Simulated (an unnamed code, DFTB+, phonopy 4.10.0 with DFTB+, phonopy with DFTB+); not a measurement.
# HfBe2 (P6/mmm): cheap methods against DFT phonons, part 4 of 4

Wanted: phonons of HfBe2 (P6/mmm) from tight binding beside DFT, with their cost.

unnamed code; DFT PBEsol, scalar-relativistic, plane waves, PAW (first level; the others are named where they enter).

So far, highest frequency (cm⁻¹): step 5 (reference phonons by linear response, PBEsol) 628; step 7 (force constants by phonopy, DFTB+ GFN1-xTB) 670; step 11 (from forces to phonons, DFTB+ GFN1-xTB (own cell)) 391.

### 12. The two compared: unnamed-code PBEsol and DFTB+ GFN1-xTB (own cell)

Modes are paired by rank here, not by symmetry.

Numbers from this step:

* root-mean-square difference: 194.3 cm⁻¹
* largest difference: 356.8 cm⁻¹
* root-mean-square difference on the path: 172.9 cm⁻¹
* largest difference on the path: 363.5 cm⁻¹

The 12 of 33 modes that differ most. Frequencies side by side:

| q (reciprocal lattice) | mode | unnamed-code PBEsol (cm⁻¹) | DFTB+ GFN1-xTB (own cell) (cm⁻¹) |
| --- | --- | --- | --- |
| 0 0 0 | 4 | 368.2 | 111.8 |
| 0 0 0 | 5 | 389.9 | 188.6 |
| 0 0 0 | 8 | 627.6 | 289.7 |
| 0 0 0 | 9 | 627.6 | 289.7 |
| 0 0 0.3333 | 8 | 625.4 | 268.6 |
| 0 0 0.3333 | 9 | 625.4 | 268.6 |
| 0 -0.5 0 | 4 | 368.4 | 101.7 |
| 0 -0.5 0 | 5 | 415.6 | 173.8 |
| 0 -0.5 0 | 9 | 590.7 | 382.3 |
| 0 -0.5 0.3333 | 7 | 534.7 | 318.1 |
| 0 -0.5 0.3333 | 8 | 574.7 | 372.5 |
| 0 -0.5 0.3333 | 9 | 604.2 | 389.2 |

Lines: unnamed-code PBEsol. Phonon branches along the path, in cm⁻¹:

```csv
point,branch 1,branch 2,branch 3,branch 4,branch 5,branch 6,branch 7,branch 8,branch 9
Γ,0,0,0,368,390,390,454,628,628
halfway,88,90,96,364,400,440,446,610,611
M,102,117,122,368,416,420,533,568,591
halfway,104,113,123,375,412,432,529,555,598
K,108,108,124,393,393,451,534,534,602
halfway,94,99,102,364,409,436,457,603,609
Γ,0,0,0,368,390,390,454,628,628
halfway,95,95,118,330,373,381,381,626,626
A,130,130,168,268,285,373,373,625,625
halfway,100,120,150,272,286,393,446,613,617
L,57,108,134,277,285,414,535,576,608
halfway,63,99,132,279,284,430,532,563,616
H,79,79,131,282,282,449,541,541,621
halfway,94,114,146,274,286,404,460,606,618
A,130,130,168,268,285,373,373,625,625
L,57,108,134,277,285,414,535,576,608
halfway,92,109,124,327,356,415,534,573,600
M,102,117,122,368,416,420,533,568,591
H,79,79,131,282,282,449,541,541,621
halfway,99,99,127,339,339,450,538,538,612
K,108,108,124,393,393,451,534,534,602
```

The same for DFTB+ GFN1-xTB (own cell):

```csv
point,branch 1,branch 2,branch 3,branch 4,branch 5,branch 6,branch 7,branch 8,branch 9
Γ,0,0,0,112,189,189,271,290,290
M,16,46,57,102,174,255,337,369,382
K,32,60,60,131,131,327,349,349,370
Γ,0,0,0,112,189,189,271,290,290
A,54,54,66,166,166,197,261,261,272
L,35,54,60,217,248,272,312,372,391
H,29,58,58,232,232,348,352,352,357
A,54,54,66,166,166,197,261,261,272
L,35,54,60,217,248,272,312,372,391
M,16,46,57,102,174,255,337,369,382
H,29,58,58,232,232,348,352,352,357
K,32,60,60,131,131,327,349,349,370
```

The first set of phonon branches as a text plot (rows in cm⁻¹):

```
    615 |****      * **********************************   *******
    588 |    ****** ***               ***    **    **  ***
    562 |      ***  *                    ** *        *****
    536 |      *****                   ******      **************
    510 |     *     *                 *      *
    484 |    *       **                       *
    458 |** *     **    ****         *     **  *          *******
    431 |  *******  *****   *       *    **  ** *
    405 | *********** ****   *     * ****      *** *******
    379 |**   ***** **   ************            **    * *    ***
    353 |  ***        ***   ***                         *
    327 |                     **                     ***     *
    301 |                      **                   **     **
    275 |                       ********************      *
    248 |
    222 |
    196 |
    170 |                       ****             **
    144 |                     **    *************  **
    118 |    **********       ***********      ******************
     92 |  *******    ***    *       *   ********    **********
     65 | **            *   *         *********    **
     39 | *              *
     13 |*                **
         Γ     M   K      Γ      A      L  H       L      H     K
```

Differences on the mesh leave out the acoustic modes at Γ and count each listed wavevector once.

The largest difference on the solved modes is 356.8 cm⁻¹, 57 % of the first level's highest frequency, between 625 and 269 cm⁻¹ as paired by rank.

### 13. Relaxing the cell, DFTB+ GFN2-xTB

A level has its own equilibrium cell, which is sought here; levels that aren't relaxed below take the first one's cell. Extended tight binding keeps a minimal basis and fitted matrix elements, to save cost against DFT; its parameters were fitted to molecules.

This step: GFN2-xTB tight binding, periodic (DFTB+ 25.1).

File relax.py:

```python
import os
import numpy as np
from ase.io import read, write
from ase.units import Rydberg
from ase.calculators.dftb import Dftb
from ase.constraints import FixSymmetry
from ase.optimize import BFGS
from ase.filters import FrechetCellFilter

def calculator(label):
    return Dftb(label=label, directory=label, kpts={'size': (12, 12, 12), 'gamma': True}, Hamiltonian_='xTB', Hamiltonian_Method='GFN2-xTB', Hamiltonian_SCCTolerance=1e-8, Hamiltonian_MaxSCCIterations=200, Hamiltonian_Filling='Fermi { Temperature [K] = 1160 }', Hamiltonian_Mixer='Broyden { MixingParameter = 0.1 }')

atoms = read('POSCAR')
atoms.set_constraint(FixSymmetry(atoms))
atoms.calc = calculator('relax')
opt = BFGS(FrechetCellFilter(atoms), trajectory='relax.traj')
if not opt.run(fmax=0.002, steps=60):
    raise RuntimeError('relaxation not converged')
print('cell', atoms.cell.cellpar().round(4), 'volume per atom', round(atoms.get_volume() / len(atoms), 4))
atoms.set_constraint()
if not os.environ.get('OMPI_COMM_WORLD_RANK', '0').strip('0'):
    write('POSCAR_relaxed', atoms, format='vasp', direct=True, parallel=False)
```

File POSCAR:

```
Hf Be
 1.0000000000000000
     3.7589677447517751    0.0000000028641471    0.0000000000000000
    -1.8794838748563116    3.2553615575292634    0.0000000000000000
     0.0000000000000000    0.0000000000000000    3.1449743004523705
 Hf  Be 
   1   2
Direct
 -0.0000000000000000  0.0000000000000000  0.0000000000000000
  0.3333333333333333  0.6666666666666666  0.5000000000000000
  0.6666666666666665  0.3333333333333333  0.5000000000000000
```

The run is started by

```console
> OMP_NUM_THREADS=2 python relax.py
```

Log:

```text

```

The run was cut off at its time limit.

The time allotted to this level ran out, so this level gives no phonons.

### 14. The ladder

Results and cost are set side by side.

No LO-TO term in any row. Ladder, by row:

| level | volume (Å³/atom) | highest (cm⁻¹) | mean of the real modes (cm⁻¹) | deepest imaginary point, path included (cm⁻¹; 0: none) | zero-point energy (eV/cell) | CPU time (s) |
| --- | --- | --- | --- | --- | --- | --- |
| unnamed-code PBEsol | 12.83 | 627.6 | 344.3 | 0 | 0.1921 | 200.3 |
| DFTB+ GFN1-xTB | 12.83 | 670.5 | 421.1 | 0 | 0.2349 | – |
| DFTB+ GFN1-xTB (own cell) | 20.07 | 391.4 | 198.4 | 0 | 0.1107 | – |

The highest mode spans 391.4 to 670.5 cm⁻¹ over the rows.

### 15. Summary of results

```yaml
space_group_after_relaxation: P6/mmm
volume_per_atom: 12.8 Å³
highest_optical_zone_centre_mode_no_lo_to_term_first_level: 627.6 cm⁻¹
lowest_mode_on_the_q_mesh_acoustic_ones_at_the_zone_centre_apart_first_level: 79.9 cm⁻¹
zero_point_energy_per_atom_first_level: 64.0 meV
heat_capacity_at_300_k_first_level: 19.3 J/(mol atoms K)
highest_frequency_dft_pbesol: 627.6 cm⁻¹
highest_frequency_dftb_gfn1_xtb: 670.5 cm⁻¹
highest_frequency_dftb_gfn1_xtb_own_cell: 391.4 cm⁻¹
```

What this shows: In the first level's cell, DFTB+ GFN1-xTB misses unnamed-code PBEsol by 14 % of its highest frequency (root mean square). Each in its own relaxed cell, DFTB+ GFN1-xTB misses unnamed-code PBEsol by 31 % of its highest frequency (root mean square). With unnamed-code PBEsol, HfBe2 is stable on the wavevectors solved, and its spectrum reaches 628 cm⁻¹. Where modes are paired by rank, a crossing of modes can hide larger changes than these shares show. No phonons were obtained from DFTB+ GFN2-xTB. Fitted and semiempirical models are trusted only near the systems that they were fitted to. These are harmonic frequencies at zero temperature: anharmonic shifts and linewidths and thermal expansion are left out. Spin-orbit coupling is left out, which can matter for the heavy elements here. In a metal the frequencies hang on the k mesh and the smearing, most of all near Kohn anomalies. The q mesh stands for a supercell only 7.5 Å across, so branches between the solved wavevectors are rough. The structure comes from a database and need not be the phase that is stable at ambient conditions.

[Host names and launcher messages were left out of these logs when they were recorded.]

[Logs are printed without paths, hosts, clocks, repeated set-up lines and the standing remarks that a program may print on its own settings, such as how far it seeks lower states.]

[Hosts, paths, dates, database ids (printed as entryN), source tags and the programs' standing remarks are cut or masked in the printed files.]
